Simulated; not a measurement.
**The substitutional impurity Sc_Mg in MgF2 (P4_2/mnm) at charge 0**

One charge state (0) of a substitutional impurity in MgF2 (P4_2/mnm), run in a cell of 72 host atoms with 1 Mg taken out and 1 Sc put in.

Method: plane-wave PAW DFT, PBEsol; relaxation and single points of a defect supercell.

**1. Starting point**

The cell holds 72 atoms: 23 Mg, 48 F and 1 Sc. Its edges and angles: a = 9.279 Å, b = 9.279 Å, c = 9.191 Å, α = 90.0°, β = 90.0°, γ = 90.0°. It derives from MgF2 (space group P4_2/mnm). Nearest the centre at fractional (0.500, 0.500, 0.667): Sc68 at 0.00 Å, F15 at 1.99 Å, F71 at 1.99 Å, F28 at 2.00 Å, F54 at 2.00 Å, F34 at 2.00 Å, F48 at 2.00 Å, Mg62 at 3.06 Å.

The host's dielectric constants go in as inputs: (2.03, 2.03, 2.06) for the electrons alone, (5.73, 5.73, 4.84) with the ions, from a response run on this crystal (DFPT, PBEsol) at that run's own cell.

The cell's shortest repeat is 9.2 Å.

The run is spin-polarised, with the moment locked to 1 μB.

**2. Relaxation, PBEsol**

Random displacements of about 0.05 Å break the site symmetry at the start, so that the relaxation can reach a distorted minimum if there is one. Forces are taken at one point at (¼, ¼, ¼). The electron count is odd, so at least one spin is unpaired; this run locks the moment at 1 μB.

q0_M1.relax/input.yaml

```yaml
crystal:
  lattice:
    - [9.27873723, 0.0, 0.0]
    - [0.0, 9.27873723, 0.0]
    - [0.0, 0.0, 9.19092355]
  atoms:
    - { symbol: Mg, position: [0.25, 0.25, 0.16666667] }
    - { symbol: Mg, position: [0.0, 0.0, 0.0] }
    - { symbol: F, position: [0.34826869, 0.34826869, 0.0] }
    - { symbol: F, position: [0.40173131, 0.09826869, 0.16666667] }
    - { symbol: F, position: [0.15173131, 0.15173131, 0.0] }
    - { symbol: F, position: [0.09826869, 0.40173131, 0.16666667] }
    - { symbol: Mg, position: [0.25, 0.25, 0.5] }
    - { symbol: Mg, position: [0.0, 0.0, 0.33333333] }
    - { symbol: F, position: [0.34826869, 0.34826869, 0.33333333] }
    - { symbol: F, position: [0.40173131, 0.09826869, 0.5] }
    - { symbol: F, position: [0.15173131, 0.15173131, 0.33333333] }
    - { symbol: F, position: [0.09826869, 0.40173131, 0.5] }
    - { symbol: Mg, position: [0.25, 0.25, 0.83333333] }
    - { symbol: Mg, position: [0.0, 0.0, 0.66666667] }
    - { symbol: F, position: [0.34826869, 0.34826869, 0.66666667] }
    - { symbol: F, position: [0.40173131, 0.09826869, 0.83333333] }
    - { symbol: F, position: [0.15173131, 0.15173131, 0.66666667] }
    - { symbol: F, position: [0.09826869, 0.40173131, 0.83333333] }
    - { symbol: Mg, position: [0.25, 0.75, 0.16666667] }
    - { symbol: Mg, position: [0.0, 0.5, 0.0] }
    - { symbol: F, position: [0.34826869, 0.84826869, 0.0] }
    - { symbol: F, position: [0.40173131, 0.59826869, 0.16666667] }
    - { symbol: F, position: [0.15173131, 0.65173131, 0.0] }
    - { symbol: F, position: [0.09826869, 0.90173131, 0.16666667] }
    - { symbol: Mg, position: [0.25, 0.75, 0.5] }
    - { symbol: Mg, position: [0.0, 0.5, 0.33333333] }
    - { symbol: F, position: [0.34826869, 0.84826869, 0.33333333] }
    - { symbol: F, position: [0.40173131, 0.59826869, 0.5] }
    - { symbol: F, position: [0.15173131, 0.65173131, 0.33333333] }
    - { symbol: F, position: [0.09826869, 0.90173131, 0.5] }
    - { symbol: Mg, position: [0.25, 0.75, 0.83333333] }
    - { symbol: Mg, position: [0.0, 0.5, 0.66666667] }
    - { symbol: F, position: [0.34826869, 0.84826869, 0.66666667] }
    - { symbol: F, position: [0.40173131, 0.59826869, 0.83333333] }
    - { symbol: F, position: [0.15173131, 0.65173131, 0.66666667] }
    - { symbol: F, position: [0.09826869, 0.90173131, 0.83333333] }
    - { symbol: Mg, position: [0.75, 0.25, 0.16666667] }
    - { symbol: Mg, position: [0.5, 0.0, 0.0] }
    - { symbol: F, position: [0.84826869, 0.34826869, 0.0] }
    - { symbol: F, position: [0.90173131, 0.09826869, 0.16666667] }
    - { symbol: F, position: [0.65173131, 0.15173131, 0.0] }
    - { symbol: F, position: [0.59826869, 0.40173131, 0.16666667] }
    - { symbol: Mg, position: [0.75, 0.25, 0.5] }
    - { symbol: Mg, position: [0.5, 0.0, 0.33333333] }
    - { symbol: F, position: [0.84826869, 0.34826869, 0.33333333] }
    - { symbol: F, position: [0.90173131, 0.09826869, 0.5] }
    - { symbol: F, position: [0.65173131, 0.15173131, 0.33333333] }
    - { symbol: F, position: [0.59826869, 0.40173131, 0.5] }
    - { symbol: Mg, position: [0.75, 0.25, 0.83333333] }
    - { symbol: Mg, position: [0.5, 0.0, 0.66666667] }
    - { symbol: F, position: [0.84826869, 0.34826869, 0.66666667] }
    - { symbol: F, position: [0.90173131, 0.09826869, 0.83333333] }
    - { symbol: F, position: [0.65173131, 0.15173131, 0.66666667] }
    - { symbol: F, position: [0.59826869, 0.40173131, 0.83333333] }
    - { symbol: Mg, position: [0.75, 0.75, 0.16666667] }
    - { symbol: Mg, position: [0.5, 0.5, 0.0] }
    - { symbol: F, position: [0.84826869, 0.84826869, 0.0] }
    - { symbol: F, position: [0.90173131, 0.59826869, 0.16666667] }
    - { symbol: F, position: [0.65173131, 0.65173131, 0.0] }
    - { symbol: F, position: [0.59826869, 0.90173131, 0.16666667] }
    - { symbol: Mg, position: [0.75, 0.75, 0.5] }
    - { symbol: Mg, position: [0.5, 0.5, 0.33333333] }
    - { symbol: F, position: [0.84826869, 0.84826869, 0.33333333] }
    - { symbol: F, position: [0.90173131, 0.59826869, 0.5] }
    - { symbol: F, position: [0.65173131, 0.65173131, 0.33333333] }
    - { symbol: F, position: [0.59826869, 0.90173131, 0.5] }
    - { symbol: Mg, position: [0.75, 0.75, 0.83333333] }
    - { symbol: Sc, position: [0.5, 0.5, 0.66666667], spin: 1.0 }
    - { symbol: F, position: [0.84826869, 0.84826869, 0.66666667] }
    - { symbol: F, position: [0.90173131, 0.59826869, 0.83333333] }
    - { symbol: F, position: [0.65173131, 0.65173131, 0.66666667] }
    - { symbol: F, position: [0.59826869, 0.90173131, 0.83333333] }
  host:
    repeats: [2, 2, 3]
    atoms:
      - { symbol: Mg, position: [0.5, 0.5, 0.5] }
      - { symbol: Mg, position: [0.0, 0.0, 0.0] }
      - { symbol: F, position: [0.69653738, 0.69653738, 0.0] }
      - { symbol: F, position: [0.80346262, 0.19653738, 0.5] }
      - { symbol: F, position: [0.30346262, 0.30346262, 0.0] }
      - { symbol: F, position: [0.19653738, 0.80346262, 0.5] }
basis:
  ecutwfc: 420
  xc_grid: 2
hamiltonian:
  xc: pbesol
  pseudopotentials: { kind: paw, paw: { folder: soft_1 }, xc_functional: pbe }
kpoints:
  mp_grid: { grid: [1, 1, 1], shift: [0.25, 0.25, 0.25] }
magnetization:
  spin_polarized: true
  initial_magnetization: 1
  spin_locking: { lock_magnetization: hard }
scf:
  occupations: { method: fixed }
  max_iter: 100
output:
  forces: true
  charged_corrections:
    epsilon: [2.03, 2.03, 2.06]
    static_epsilon: [5.73, 5.73, 4.84]
    defect_position: [0.5, 0.5, 0.666667]
relax:
  f_tol: 0.02
  max_steps: 80
  random_displacement: { amplitude: 0.05, seed: 2063 }
checkpoint:
  write: "../q0_M1.relax.run"
  compress: false
  write_wavefunctions: true
  write_every: 100000
```

Started as:

```console
dft run input.yaml --threads 4 --pin off --max-ram 15073MiB --backend cpu --events-out ev --progress --plain --runs-dir out
```

Numbers of over 12 decimals in the logs are rounded to 6 here.

The log of the run:

```text
[... repeated set-up lines and file paths are left out, and long positions are rounded to six places ...]
Engine: dft, aarch64-unknown-linux-gnu
Pseudopotentials: kind: paw
Pseudopotential: Mg, paw, valence charge 10, recommended cutoff 420 eV (normal), soft_1/Mg.paw
Pseudopotential: F, paw, valence charge 7, recommended cutoff 420 eV (normal), soft_1/F.paw
Pseudopotential: Sc, paw, valence charge 11, recommended cutoff 420 eV (normal), soft_1/Sc.paw
Functional definition: PBEsol
  exchange = pbesol_x
  correlation = pbesol_c
Crystal: 72 atoms, lattice volume = 791.292 Å³
Basis set: ecut = 420 eV, 15483 PW (Γ), exchange–correlation on 128×128×128 points (8 copies of the dense FFT grid, shifted against one another)
Bands: 361, of which v1, the nominal top of the filled ones, is band 289 counted from 1 (288 counted from 0)
Symmetry: 1 space group operations
k-points: 1
Non-local potential: Mg, projectors of the file, l = 0: 3, l = 1: 2, l = 2: 1
Non-local potential: F, projectors of the file, l = 0: 2, l = 1: 2, l = 2: 1
Non-local potential: Sc, projectors of the file, l = 0: 3, l = 1: 2, l = 2: 3, l = 3: 1
PAW form: soft (Blöchl's): semilocal exchange-correlation on the pseudo side does not see the compensation charge
PAW frozen core: Mg, regenerated for the run's functional, and the local potential with it (the file was generated under x = pbe(κ = 0.804, μ = 0.219515), c = pbe(β = 0.066725))
PAW frozen core: F, regenerated for the run's functional, and the local potential with it (the file was generated under x = pbe(κ = 0.804, μ = 0.219515), c = pbe(β = 0.066725))
PAW frozen core: Sc, regenerated for the run's functional, and the local potential with it (the file was generated under x = pbe(κ = 0.804, μ = 0.219515), c = pbe(β = 0.066725))
PAW one-centre angular grid: Mg, 110 points (default); XC on 64 Gauss nodes
PAW one-centre angular grid: F, 110 points (default); XC on 64 Gauss nodes
PAW one-centre angular grid: Sc, 590 points (default); XC on 64 Gauss nodes
Initial density: superposition of atomic densities (chi_scale 0.1, normalization cell, long waves kept (reshape's long-wave potential 0.14 eV rms))
Starting moments: Σ|m| = 1 μB on 1 of 72 sites
Initial wavefunctions: pseudopotential atomic-orbital guess
Functional: x = pbesol(κ = 0.804, μ = 0.123457), c = pbesol(β = 0.046)
SCF iter   1: F=—  HF=-84657.342223 eV  |F-HF|=—  |Δ(HF+E_count)|=         —  Δρ=6.26e-2 (↑6.26e-2 ↓6.17e-2)  dr2=9.50e1  dr2_m=2.33e-1  M=1.000 μB ∫|m|=1.195 μB  β_m=0.30  ethr=3.10e-3  ⟨swp⟩=4.0  Hψ=2130  notcnv=0  defer=140
preconditioner: auto → Resta (q_TF=auto, 2.588 Å⁻¹)  ε∞=3.1  [insulator: Δε(μ)=0.282 eV  Ē_g=17.795 eV  n_scr=250 (ndim 8)  ℏωp=25.9 eV  f_vac=0.003  ε∞_Penn≈3.1]
spin=Collinear: Resta preconditioning applied to the charge; magnetization (m = ρ↑ − ρ↓) channel mixes plain (no charge-response kernel on spin).
SCF iter   2: F=—  HF=-84636.252369 eV  |F-HF|=—  |Δ(HF+E_count)|=    2.11e1  Δρ=3.45e-2 (↑3.45e-2 ↓3.43e-2)  dr2=3.04e1  dr2_m=1.41e-1  M=1.000 μB ∫|m|=1.075 μB  β_m=0.45  ethr=3.10e-3  ⟨swp⟩=3.0  Hψ=1321  notcnv=0  defer=139
SCF iter   3: F=—  HF=-84628.870765 eV  |F-HF|=—  |Δ(HF+E_count)|=    7.38e0  Δρ=1.84e-2 (↑1.84e-2 ↓1.31e-2)  dr2=7.18e0  dr2_m=4.65e-1  M=1.000 μB ∫|m|=1.049 μB  β_m=0.63  ethr=3.10e-3  ⟨swp⟩=3.0  Hψ=1614  notcnv=0  defer=135
SCF iter   4: F=—  HF=-84628.559885 eV  |F-HF|=—  |Δ(HF+E_count)|=   3.11e-1  Δρ=1.42e-2 (↑1.42e-2 ↓5.99e-3)  dr2=4.22e0  dr2_m=2.45e-1  M=1.000 μB ∫|m|=1.103 μB  β_m=0.59  ethr=1.25e-3  ⟨swp⟩=3.0  Hψ=1227  notcnv=0  defer=137
SCF iter   5: F=—  HF=-84627.707887 eV  |F-HF|=—  |Δ(HF+E_count)|=   8.52e-1  Δρ=7.94e-3 (↑7.94e-3 ↓2.36e-3)  dr2=1.10e0  dr2_m=1.08e-1  M=1.000 μB ∫|m|=1.083 μB  β_m=0.76  ethr=7.32e-4  ⟨swp⟩=3.0  Hψ=1314  notcnv=0  defer=139
SCF iter   6: F=—  HF=-84627.630133 eV  |F-HF|=—  |Δ(HF+E_count)|=   7.78e-2  Δρ=6.36e-3 (↑6.36e-3 ↓8.63e-4)  dr2=6.60e-1  dr2_m=7.12e-2  M=1.000 μB ∫|m|=1.037 μB  β_m=0.81  ethr=1.91e-4  ⟨swp⟩=3.0  Hψ=1538  notcnv=0  defer=140
SCF iter   7: F=—  HF=-84627.616696 eV  |F-HF|=—  |Δ(HF+E_count)|=   1.34e-2  Δρ=2.92e-3 (↑2.92e-3 ↓8.38e-4)  dr2=1.60e-1  dr2_m=1.53e-2  M=1.000 μB ∫|m|=1.050 μB  β_m=0.66  ethr=1.14e-4  ⟨swp⟩=3.0  Hψ=955  notcnv=0  defer=141
SCF iter   8: F=—  HF=-84627.613999 eV  |F-HF|=—  |Δ(HF+E_count)|=   2.70e-3  Δρ=2.61e-3 (↑2.61e-3 ↓3.14e-4)  dr2=1.24e-1  dr2_m=1.28e-2  M=1.000 μB ∫|m|=1.050 μB  β_m=0.78  ethr=2.77e-5  ⟨swp⟩=2.0  Hψ=593  notcnv=0  defer=141
SCF iter   9: F=—  HF=-84627.608899 eV  |F-HF|=—  |Δ(HF+E_count)|=   5.10e-3  Δρ=1.60e-3 (↑1.60e-3 ↓1.18e-4)  dr2=4.61e-2  dr2_m=4.81e-3  M=1.000 μB ∫|m|=1.047 μB  β_m=0.66  ethr=2.16e-5  ⟨swp⟩=2.0  Hψ=594  notcnv=0  defer=141
SCF iter  10: F=—  HF=-84627.606363 eV  |F-HF|=—  |Δ(HF+E_count)|=   2.54e-3  Δρ=3.43e-4 (↑3.43e-4 ↓6.11e-5)  dr2=1.90e-3  dr2_m=2.06e-4  M=1.000 μB ∫|m|=1.043 μB  β_m=0.63  ethr=7.99e-6  ⟨swp⟩=2.5  Hψ=596  notcnv=0  defer=141
SCF iter  11: F=—  HF=-84627.608144 eV  |F-HF|=—  |Δ(HF+E_count)|=   1.78e-3  Δρ=1.29e-4 (↑1.29e-4 ↓1.71e-5)  dr2=2.95e-4  dr2_m=2.99e-5  M=1.000 μB ∫|m|=1.043 μB  β_m=0.69  ethr=3.30e-7  ⟨swp⟩=2.0  Hψ=1051  notcnv=0  defer=141
SCF iter  12: F=—  HF=-84627.608132 eV  |F-HF|=—  |Δ(HF+E_count)|=   1.20e-5  Δρ=5.31e-5 (↑5.31e-5 ↓9.39e-6)  dr2=5.08e-5  dr2_m=5.23e-6  M=1.000 μB ∫|m|=1.043 μB  β_m=0.71  ethr=5.11e-8  ⟨swp⟩=1.5  Hψ=657  notcnv=0  defer=141
SCF iter  13: F=—  HF=-84627.608130 eV  |F-HF|=—  |Δ(HF+E_count)|=   2.34e-6  Δρ=1.38e-5 (↑1.38e-5 ↓3.06e-6)  dr2=3.57e-6  dr2_m=3.48e-7  M=1.000 μB ∫|m|=1.043 μB  β_m=0.76  ethr=1.73e-9  ⟨swp⟩=2.0  Hψ=1700  notcnv=0
SCF iter  14: F=-84627.608130 eV  HF=-84627.608130 eV  |F-HF|=2.64e-8  |Δ(HF+E_count)|=   6.37e-8  Δρ=1.61e-6 (↑1.61e-6 ↓6.73e-7)  dr2=5.30e-8  dr2_m=4.42e-9  M=1.000 μB ∫|m|=1.043 μB  ethr=6.18e-10  ⟨swp⟩=2.0  Hψ=1295  notcnv=0
SCF 1 converged in 14 iterations: F = -84627.608130 eV  dr2 = 5.30e-8
  greatest PAW one-centre occupation: 1.000 electrons in one spin orbital (limit 2), on the Mg atom at site 66 (counted from 0), in its partial waves of l = 0
relax step   1: F+E_penalty+E_count = -84627.60812956 eV  Δ(F+E_penalty+E_count) = +0.000e0 eV  max|allowed force component| = 1.372e0 eV/Å  Δτ_max = 0.0000 Å  (14 SCF iters, dr2 threshold 1.00e-5 eV, accepted)
[... the SCF cycles and remarks between the steps are left out from here to the last step ...]
relax step   2: F+E_penalty+E_count = -84628.32532769 eV  Δ(F+E_penalty+E_count) = -7.172e-1 eV  max|allowed force component| = 7.576e-1 eV/Å  Δτ_max = 0.0642 Å  (7 SCF iters, dr2 threshold 1.00e-4 eV, accepted)
relax step   3: F+E_penalty+E_count = -84628.81445490 eV  Δ(F+E_penalty+E_count) = -4.891e-1 eV  max|allowed force component| = 5.385e-2 eV/Å  Δτ_max = 0.0789 Å  (6 SCF iters, dr2 threshold 3.59e-5 eV, accepted)
SCF iter   1: F=—  HF=-84628.816197 eV  |F-HF|=—  |Δ(HF+E_count)|=         —  Δρ=6.00e-4 (↑6.00e-4 ↓5.38e-4)  dr2=4.90e-3  dr2_m=1.88e-4  M=1.000 μB ∫|m|=1.049 μB  β_m=0.30  ethr=9.75e-6  ⟨swp⟩=5.0  Hψ=1287  notcnv=0  defer=141
SCF iter   2: F=—  HF=-84628.815740 eV  |F-HF|=—  |Δ(HF+E_count)|=   4.57e-4  Δρ=3.92e-4 (↑3.92e-4 ↓3.85e-4)  dr2=2.15e-3  dr2_m=2.97e-5  M=1.000 μB ∫|m|=1.049 μB  β_m=0.52  ethr=8.49e-7  ⟨swp⟩=2.0  Hψ=776  notcnv=0  defer=141
SCF iter   3: F=—  HF=-84628.815487 eV  |F-HF|=—  |Δ(HF+E_count)|=   2.53e-4  Δρ=2.76e-4 (↑2.76e-4 ↓1.23e-4)  dr2=1.14e-3  dr2_m=1.10e-4  M=1.000 μB ∫|m|=1.049 μB  β_m=0.46  ethr=3.72e-7  ⟨swp⟩=2.0  Hψ=1125  notcnv=0  defer=138
SCF iter   4: F=—  HF=-84628.815373 eV  |F-HF|=—  |Δ(HF+E_count)|=   1.14e-4  Δρ=3.24e-5 (↑3.24e-5 ↓2.67e-5)  dr2=1.36e-5  dr2_m=6.81e-7  M=1.000 μB ∫|m|=1.049 μB  β_m=0.65  ethr=1.97e-7  ⟨swp⟩=2.0  Hψ=1125  notcnv=0  defer=136
SCF iter   5: F=—  HF=-84628.817234 eV  |F-HF|=—  |Δ(HF+E_count)|=   1.86e-3  Δρ=1.40e-5 (↑1.40e-5 ↓1.01e-5)  dr2=2.67e-6  dr2_m=1.68e-7  M=1.000 μB ∫|m|=1.049 μB  β_m=0.71  ethr=2.36e-9  ⟨swp⟩=2.0  Hψ=1101  notcnv=0  defer=132
SCF iter   6: F=—  HF=-84628.817235 eV  |F-HF|=—  |Δ(HF+E_count)|=   5.00e-7  Δρ=5.53e-6 (↑5.53e-6 ↓3.09e-6)  dr2=3.98e-7  dr2_m=3.57e-8  M=1.000 μB ∫|m|=1.049 μB  β_m=0.77  ethr=4.63e-10  ⟨swp⟩=2.0  Hψ=1121  notcnv=0  defer=132
iter 7 did not close the SCF: its close was put off for a magnetic moment that had not settled (scf_convergence_deferred on its scf_iter line)
SCF iter   7: F=-84628.817235 eV  HF=-84628.817235 eV  |F-HF|=5.21e-9  |Δ(HF+E_count)|=   6.01e-8  Δρ=2.08e-6 (↑2.08e-6 ↓1.23e-6)  dr2=5.91e-8  dr2_m=4.62e-9  M=1.000 μB ∫|m|=1.049 μB  β_m=0.88  ethr=1.73e-11  ⟨swp⟩=4.0  Hψ=2126  notcnv=0
SCF iter   8: F=-84628.817235 eV  HF=-84628.817235 eV  |F-HF|=3.87e-9  |Δ(HF+E_count)|=   1.81e-8  Δρ=6.13e-7 (↑6.13e-7 ↓6.02e-7)  dr2=7.01e-9  dr2_m=2.00e-11  M=1.000 μB ∫|m|=1.049 μB  ethr=1.02e-11  ⟨swp⟩=2.0  Hψ=2130  notcnv=0
SCF 4 converged in 8 iterations: F = -84628.817235 eV  dr2 = 7.01e-9
relax step   4: F+E_penalty+E_count = -84628.81723506 eV  Δ(F+E_penalty+E_count) = -2.780e-3 eV  max|allowed force component| = 4.448e-3 eV/Å  Δτ_max = 0.0102 Å  (8 SCF iters, accepted)
NSCF: frozen V_eff on 1 k-points
the band table was solved once a step of the walk had ended and its energy, with any forces and stress, was formed, with the checks that follow a solve (2990 applications of the Hamiltonian). They found nothing against the state; [...]
SCF converged after 8 iterations
Stability checked in part: among states of this total moment the steps that led to this state did not find it unstable. No probe was made; neither looks for a lower state of another moment (fixed_total_moment; see scf.lower_state_search)
Magnetization: 1.0000 μB (289.0000 up, 288.0000 down)
Absolute magnetization: 1.0455 μB (∫|ρ↑−ρ↓|, with the PAW one-centre terms)
Spin contamination: 0.0009 ħ² per cell (⟨S²⟩ above its minimum at these occupations)
Per-site moments (μB) at R_I (Å): [(0.000366184, 0.820513), (0.000363262, 0.816039), (0.000412846, 0.822422), [... 69 left out ...]
Free energy (F): -84628.817235 eV
Harris-Foulkes:  -84628.817235 eV  (|F-HF|=3.87e-9)
Internal energy: -84628.817235 eV  (E = F + TS)
E sigma→0 (E₀):  -84628.817235 eV
Fermi energy:    9.505156 (↑ 9.505156, ↓ 2.242127) eV
--- Per-component energies (eV) ---
  E_band       = -9667.983797
  E_kinetic    = 11391.189667
  E_local      = -65463.352668  (includes V_loc(G=0)·N_el)
  E_nonlocal   = 8838.579843
  E_hartree    = 22922.018755
  E_xc         = -4367.913314
  E_vxc        = -5637.024611  (∫ρ·V_xc dr)
  E_paw        = -17152.047131  (= ΣΔE_a)
  E_vpaw       = -4641.448144  (= ΣTr[D̂ρ^β])
  E_aug_tail   = 0.030006  (compensation charges beyond the density's cutoff)
  E_ewald      = -40800.842499
  E_core_change = 3.520106  (= ΣΔE_core)
  E_smearing   = -0.000000  (= −TS)
  E_closure    = 0.000000  (closes the sum)
  Σ components = -84628.817235   (vs F -84628.817235, Δ=0.00e0)
--- Forces (eV/Å), atoms counted from 1 ---
  atom   1  Mg     0.00164392     0.00111603    -0.00001571
  atom   2  Mg    -0.00118112    -0.00281016     0.00128257
  [... 12 atoms left out ...]
  atom  15  F     -0.00344549    -0.00232980    -0.00193562
  [... 12 atoms left out ...]
  atom  28  F     -0.00350943     0.00053471     0.00183959
  [... 5 atoms left out ...]
  atom  34  F     -0.00223301     0.00211205    -0.00337417
  atom  35  F     -0.00068952     0.00097434    -0.00034883
  [... 12 atoms left out ...]
  atom  48  F      0.00252501    -0.00336505     0.00388206
  [... 5 atoms left out ...]
  atom  54  F      0.00295788    -0.00074109    -0.00327718
  [... 1 atom left out ...]
  atom  56  Mg     0.00041915     0.00009958    -0.00444815
  [... 5 atoms left out ...]
  atom  62  Mg     0.00125141     0.00114504     0.00356236
  [... 5 atoms left out ...]
  atom  68  Sc    -0.00022271     0.00022606     0.00088579
  [... 2 atoms left out ...]
  atom  71  F      0.00333866     0.00235753     0.00063835
  [... 1 atom left out ...]
  max |Σ_I F_I| component: 3.28e-5 eV/Å
--- Band table (eV) ---
  k-point 0 ↑: bands = ["-68.1496", "-68.1486", "-68.1481", "-68.1476", [... 353 left out ...] "17.8489", "17.8578", "17.8968", "17.9203"]
  k-point 0 ↓: bands = ["-68.1492", "-68.1481", "-68.1476", "-68.1471", [... 353 left out ...] "17.8679", "17.8701", "17.9091", "17.9429"]
--- Relaxed structure (4 steps of the walk, 4 accepted, 0 SCFs on fresh bases) ---
  F+E_penalty+E_count = -84628.81723506 eV   max|allowed force component| = 4.448e-3 eV/Å
  atoms:
    - { symbol: Mg, position: [0.249905, 0.249722, 0.166712] }
    - { symbol: Mg, position: [4.90954381443393e-5, -0.000102, 0.000482] }
    [... 12 atoms left out ...]
    - { symbol: F, position: [0.343410, 0.343150, 0.666763] }
    [... 12 atoms left out ...]
    - { symbol: F, position: [0.400137, 0.600065, 0.484288] }
    [... 5 atoms left out ...]
    - { symbol: F, position: [0.399985, 0.599868, 0.849165] }
    - { symbol: F, position: [0.152598, 0.651023, 0.666673] }
    [... 12 atoms left out ...]
    - { symbol: F, position: [0.600094, 0.399900, 0.484217] }
    [... 5 atoms left out ...]
    - { symbol: F, position: [0.599954, 0.399690, 0.849178] }
    [... 1 atom left out ...]
    - { symbol: Mg, position: [0.500037, 0.499860, 0.006696] }
    [... 5 atoms left out ...]
    - { symbol: Mg, position: [0.500004, 0.499913, 0.326726] }
    [... 5 atoms left out ...]
    - { symbol: Sc, position: [0.500056, 0.499854, 0.666711] }
    [... 2 atoms left out ...]
    - { symbol: F, position: [0.656697, 0.656552, 0.666655] }
    [... 1 atom left out ...]
```

Elapsed: 2.3 min, on 4 threads of Arm Neoverse V1, shared host; peak memory 3.2 GiB; 8.9 min of CPU time.

Step by step:

```
step  energy less that of the first step (eV)  largest force component (eV/Å)
   1                                   0.0000                          1.3721
   2                                  -0.7172                          0.7576
   3                                  -1.2063                          0.0538
   4                                  -1.2091                          0.0044
```

The atoms that moved most (Å, from the sites as typed, ahead of the random displacement):

```
atom      dx      dy      dz  length
 F54   0.015  -0.018   0.145   0.147
 F48   0.017  -0.016  -0.145   0.147
 F34  -0.017   0.016   0.145   0.147
 F28  -0.015   0.018  -0.145   0.147
 F71   0.046   0.046   0.000   0.065
 F15  -0.045  -0.046   0.001   0.065
Mg56   0.000   0.000   0.061   0.061
Mg62   0.000   0.001  -0.061   0.061
```

The largest force component ends at 0.0044 eV/Å, within the tolerance of 0.02 eV/Å. The energy fell by 1.21 eV, counted from the randomly displaced start.

Neighbours of Sc68 at the end:

```
atom  distance (Å)
 F71         2.056
 F15         2.056
 F48         2.130
 F28         2.130
 F34         2.130
 F54         2.130
Mg62         3.125
Mg56         3.125
```

(Continued in part 2 of 2.)

[Logs are printed without paths, hosts, clocks, repeated set-up lines and the standing remarks that a program may print on its own settings, such as how far it seeks lower states.]

[Hosts, paths, dates, database ids (printed as entryN), source tags and the programs' standing remarks are cut or masked in the printed files.]

[A defect's name tells the site on which it was built; relaxed atoms can leave that site.]

[For some hosts the program warned that the k-mesh of the response run may be too coarse for force constants and the static dielectric constant; such warnings are not shown here.]
